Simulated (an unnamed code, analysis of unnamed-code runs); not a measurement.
# Tl_Na in NaCl (Fm-3m): configuration coordinates and capture (+1/0), part 2 of 2

How strongly does a change of charge at Tl_Na couple to the lattice of NaCl (Fm-3m)? We take a cell of 64 host atoms with 1 Na taken out and 1 Tl put in, with the states relaxed beforehand.

unnamed code; plane-wave PAW DFT, PBEsol; two charge states of a defect supercell on the line between their minima, with what follows for optical transitions and capture.

So far. Step 7 (The coupling): The largest couplings of the defect level to single states of the window: c1 (+4.00 eV) 0.028, c3 (+4.97 eV) 0.0013, c4 (+4.97 eV) 0.0012, c2 (+4.97 eV) 9.4e-4, c8 (+5.93 eV) 2.5e-4. Step 8 (Masses of the carriers): Second differences of the edge levels at 0.03 Å⁻¹, averaged as inverse masses over directions and degenerate bands, give 0.39 mₑ for electrons and 1.24 mₑ for holes (no spin–orbit coupling). They enter the Sommerfeld factor and the thermal velocity alone.

## (11) Vibrational modes, charge 0

Displacing only the atoms next to the defect is far cheaper than the whole cell and serves for modes that stay there; each atom costs up to six self-consistent solves.

The 14 atoms nearest to the defect's starting centre are displaced in turn, the others stay at rest.

The choice cuts a shell of neighbours at 3.99 Å, so modes on the outermost atoms depend on the cut, which can also split degenerate modes.

The input phon.q0/input.yaml has the atoms of cc1.q0.l0/input.yaml; these sections differ:

```yaml
output: {}
checkpoint:
  read: "../q0.relax_smeared.run"
  write: "../phon.q0.run"
  compress: false
  write_wavefunctions: false
  write_every: 100000
phonons:
  supercell: [1, 1, 1]
  displaced_sites: [11, 18, 26, 27, 30, 33, 41, 43, 45, 52, 56, 60, 61, 62]
```

Run with:

```bash
dft run input.yaml --threads 4 --pin off --max-ram 14131MiB --backend cpu --events-out ev --progress --plain --runs-dir out
```

Wall time 16 min (4 threads of Arm Neoverse V1, shared host); peak memory 1.7 GiB.

Frequencies (cm⁻¹): 53, 54, 54, 99, 102, 102, 107, 111, 112, 115, 116, 117, 122, 125, 127, 144, 144, 151, 153, 153, 156, 157, 158, 159, 159, 159, 159, 159, 161, 163, 164, 165, 167, 168, 170, 179, 180, 181, 183, 195, 197, 211.

## (12) Line shape with phonon sidebands

One effective mode gives only a mean. Projecting the change of structure on the computed modes gives a Huang–Rhys factor for each, and their generating function the shape of the band.

Contents of cc1.sidebands.yaml:

```yaml
coupling:
  runs:
    modes: phon.q0.run
    ground: q0.relax_smeared.run
    excited: qp1_M1.relax_smeared.run
zero_phonon_energy: "3.978 eV"
zero_phonon_broadening: "7 meV"
mode_broadening: "6 meV"
energy_range: ["2.32 eV", "5.64 eV"]
energy_step: "7 meV"
temperatures: [77, 300]
```

Run with:

```bash
dft sum-sidebands cc1.sidebands.yaml
```

Wall time 0.76 s (4 threads).

Huang–Rhys factor 22.62, relaxation energy 0.591 eV.

Read off the spectra:

```
T (K)  Debye-Waller factor  zero-phonon share of emission  emission peak (eV)  emission mean (eV)  emission width at half height (eV)  absorption peak (eV)  absorption width at half height (eV)
   77              6.1e-11                        9.8e-11                3.42                3.41                               0.301                  4.56                                 0.308
  300              8.1e-22                        1.3e-21                3.43                3.43                               0.427                  4.57                                 0.434
```

The zero-phonon share of the emitted photons exceeds the Debye–Waller factor because emission is weighted by the cube of the photon energy.

Modes that hold over 1 % of the sum:

```
mode (meV)  partial Huang–Rhys factor
      26.1                     22.425
```

The emission by photon energy:

| photon energy (eV) | 77 K (eV⁻¹) | 300 K (eV⁻¹) |
| --- | --- | --- |
| 2.4 | 8.6e-4 | 9.2e-4 |
| 2.5 | 0.00122 | 0.00137 |
| 2.6 | 0.00179 | 0.00232 |
| 2.7 | 0.00276 | 0.00525 |
| 2.8 | 0.00492 | 0.0165 |
| 2.9 | 0.0131 | 0.0582 |
| 3.0 | 0.0556 | 0.187 |
| 3.1 | 0.252 | 0.495 |
| 3.2 | 0.880 | 1.04 |
| 3.3 | 2.06 | 1.69 |
| 3.4 | 2.97 | 2.08 |
| 3.5 | 2.41 | 1.94 |
| 3.6 | 1.01 | 1.35 |
| 3.7 | 0.210 | 0.696 |
| 3.8 | 0.0368 | 0.272 |
| 3.9 | 0.0165 | 0.0854 |
| 4.0 | 0.0113 | 0.0267 |
| 4.1 | 0.00862 | 0.0119 |
| 4.2 | 0.00694 | 0.00796 |
| 4.3 | 0.00580 | 0.00630 |
| 4.4 | 0.00499 | 0.00530 |
| 4.5 | 0.00438 | 0.00459 |
| 4.6 | 0.00391 | 0.00406 |
| 4.7 | 0.00354 | 0.00365 |
| 4.8 | 0.00324 | 0.00333 |
| 4.9 | 0.00300 | 0.00306 |
| 5.0 | 0.00280 | 0.00285 |
| 5.1 | 0.00263 | 0.00267 |
| 5.2 | 0.00248 | 0.00251 |
| 5.3 | 0.00236 | 0.00238 |
| 5.4 | 0.00225 | 0.00227 |
| 5.5 | 0.00215 | 0.00217 |
| 5.6 | 0.00207 | 0.00208 |

The absorption by photon energy; read off at these points:

| photon energy (eV) | 77 K (eV⁻¹) | 300 K (eV⁻¹) |
| --- | --- | --- |
| 2.40 | 2.5e-4 | 2.5e-4 |
| 2.50 | 2.9e-4 | 2.9e-4 |
| 2.60 | 3.3e-4 | 3.4e-4 |
| 2.70 | 3.8e-4 | 3.9e-4 |
| 2.80 | 4.4e-4 | 4.5e-4 |
| 2.90 | 5.2e-4 | 5.3e-4 |
| 3.00 | 6.1e-4 | 6.2e-4 |
| 3.10 | 7.2e-4 | 7.4e-4 |
| 3.20 | 8.6e-4 | 8.8e-4 |
| 3.30 | 0.00103 | 0.00107 |
| 3.40 | 0.00126 | 0.00132 |
| 3.50 | 0.00156 | 0.00166 |
| 3.60 | 0.00198 | 0.00213 |
| 3.70 | 0.00256 | 0.00285 |
| 3.80 | 0.00344 | 0.00418 |
| 3.90 | 0.00482 | 0.00805 |
| 4.00 | 0.00724 | 0.0242 |
| 4.10 | 0.0129 | 0.0889 |
| 4.20 | 0.0501 | 0.289 |
| 4.30 | 0.341 | 0.728 |
| 4.40 | 1.35 | 1.38 |
| 4.50 | 2.66 | 1.94 |
| 4.56 | 2.94 | 2.08 |
| 4.57 | 2.93 | 2.08 |
| 4.60 | 2.81 | 2.05 |
| 4.70 | 1.74 | 1.65 |
| 4.80 | 0.692 | 1.01 |
| 4.90 | 0.194 | 0.488 |
| 5.00 | 0.0469 | 0.189 |
| 5.10 | 0.0149 | 0.0629 |
| 5.20 | 0.00786 | 0.0206 |
| 5.30 | 0.00545 | 0.00851 |
| 5.40 | 0.00415 | 0.00498 |
| 5.50 | 0.00330 | 0.00363 |
| 5.60 | 0.00271 | 0.00289 |

The width given to each mode stands in for the continuum of phonons. With 10.0 meV in place of 6.0, the emission peak at 77 K goes from 3.419 to 3.419 eV; the factors don't depend on it. The printed width spans the outermost points at half height, so it can jump when a separate sideband passes that height.

## (13) Summary of results

```yaml
level_plus_1_over_0_above_the_valence_top: 1.04 eV
delta_q: 2.89 amu½ Å
relaxation_energy_of_charge_plus_1: 0.56 eV
relaxation_energy_of_charge_0: 0.68 eV
effective_phonon_of_charge_0: 26 meV
huang_rhys_factor_of_charge_0: 25.6
vertical_level_plus_1_to_0: 2.08 eV above the valence top
vertical_level_0_to_plus_1: 0.10 eV above the valence top
coupling_to_the_filled_band_states_v2_v3_v4: 2.9e-5 eV amu⁻½ Å⁻¹
coupling_to_the_empty_band_states_c1: 0.028 eV amu⁻½ Å⁻¹
huang_rhys_factor_from_the_modes: 22.62
zero_phonon_share_of_the_emission_at_77_k: 9.8e-11
emission_peak_at_300_k: 3.43 eV
```

In words: A change of charge +1/0 moves the atoms by ΔQ = 2.89 amu½ Å and the cell's lattice takes up 0.56 eV (charge +1) and 0.68 eV (charge 0). From the lower to the upper state's minimum the largest moves are about 0.18 Å, by 6 Cl atoms, 3.0 Å from the defect's centre. One parabola misses the points of the upper curve by much, through anharmonicity or a point on another state, so phonon energy and S are rough. From the cell's curves alone, an electron falling from the conduction bottom emits at 3.30 eV, and lifting it back takes 4.54 eV. For +1 to 0, the corrected one-particle levels (1.00 and 3.16 eV) miss the vertical level from total energies (2.08 eV) by up to 1.08 eV; PBEsol's curvature in the occupation and the error of the finite-size corrections both go into that miss. With the corrections the emission is 2.94 eV, not 3.30: the difference comes from what the ions beyond the cell would take up later and the corrections and alignments at the two structures. The command's parabolas miss the computed points by half a phonon quantum or more, or take in starred points, so crossing and rate of the electron are rough. Capture of an electron releases 3.98 eV, and the run prints C = at most 1.0e-29 cm³/s at 300 K. It leaves out the ions beyond the cell, which in this polar host take up energy too and can raise a small rate by many orders of magnitude, so no verdict rests on it. Along this line the defect level barely couples to the filled band states taken, so the printed hole coefficient (4.0e-18 cm³/s at 300 K) isn't taken as a result: other states of the band, or modes off this line, can couple more. Mode by mode, S = 22.62, with the largest part (22.42) on the mode at 26 meV; the zero-phonon line holds 9.8e-11 of the emission at 77 K and 1.3e-21 at 300 K. Only the displaced atoms' modes count, so soft and long-range modes are missing, and the held neighbours change those that count, so S and the zero-phonon share are rough. The log puts 13 % of the squared change of structure outside these modes. The line gave 25.61 with one mode for all atoms of the cell. One coordinate stands for all modes. Where the curves cross high up or not at all, a rate falls steeply with the energy released, so the functional's gap error can move it by orders of magnitude. Ions beyond the cell can't answer the change of charge, so relaxation energies and S on the line, which come from uncorrected cell energies, are too small in ionic hosts, in small cells by a factor that can pass two. The runs told in this session's steps took 27 min of wall time together, on 4 threads. Limits: sampling at the zone centre alone can move energies of charged and open-shell states by tenths of an eV or more in cells of this size; PBEsol makes the gap too small and tends to spread out bound carriers; spin–orbit coupling, which can matter with heavy atoms, is left out.

[Logs are printed without paths, hosts, clocks, repeated set-up lines and the standing remarks that a program may print on its own settings, such as how far it seeks lower states.]

[Hosts, paths, dates, database ids (printed as entryN), source tags and the programs' standing remarks are cut or masked in the printed files.]

[For some hosts the program warned that the k-mesh of the response run may be too coarse for force constants and the static dielectric constant; such warnings are not shown here.]
